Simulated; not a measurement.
# Calculated records

## Lattice dynamics of LaBPd3 (Pm-3m)

Symmetry: Pm-3m, No. 221, cubic system. Conventional cell: a = 4.348 Å, b = 4.348 Å, c = 4.348 Å, α = 90.00°, β = 90.00°, γ = 90.00°. Nearest to La lie 12 Pd at 3.07 Å and 8 B at 3.77 Å. B has 6 Pd at 2.17 Å and 8 La at 3.77 Å nearest. Pd has 2 B at 2.17 Å and 8 Pd at 3.07 Å and 4 La at 3.07 Å nearest. Farther neighbours are not listed.

```
method                                                  : DFT PBEsol, scalar-relativistic, plane waves, PAW; PAW set soft_1
program                                                 : unnamed code
settings of one run                                     : cutoff 420 eV, 8×8×8 k-mesh, 4×4×4 q-mesh, Methfessel-Paxton occupations, smearing width 0.2 eV, PAW set soft 1
cost                                                    : 2 runs, 33 min in all on 4 threads of Arm Neoverse V1, shared host (the runs of this entry)
notes                                                   : The program’s warnings: vibrations at or below zero. With no gap, or one that is small against the smearing, the frequencies hang on the k mesh and the smearing, most of all near Kohn anomalies. Spin-orbit coupling is left out, which can matter for the heavy elements here. The PAW files were made for PBE and serve the other functionals too. These are harmonic frequencies at zero temperature: anharmonic shifts, linewidths and thermal expansion are left out.
space group (within 0.01 Å)                             : Pm-3m
volume per atom                                         : 16.4 Å³
electronic character                                    : no gap on this mesh
highest optical mode at the zone centre (no LO-TO term) : 432 cm⁻¹
lowest optical zone-centre mode                         : -58.7 cm⁻¹
lowest mode on the q mesh (acoustic modes at Γ apart)   : -76.3 cm⁻¹
highest frequency on the path or at a solved wavevector : 514 cm⁻¹
imaginary modes on the 4×4×4 q mesh                     : yes
```

Modes are clearly imaginary (beyond 10i cm⁻¹) at 10 of the 10 irreducible wavevectors, most at q = (0, 0, -0.5) (76.3i cm⁻¹), so this structure is not a minimum of the energy. The optical modes at Γ span -59 to 432 cm⁻¹ (negative means imaginary).

[Logs are printed without paths, hosts, clocks, repeated set-up lines and the standing remarks that a program may print on its own settings, such as how far it seeks lower states.]

[Hosts, paths, dates, database ids (printed as entryN), source tags and the programs' standing remarks are cut or masked in the printed files.]
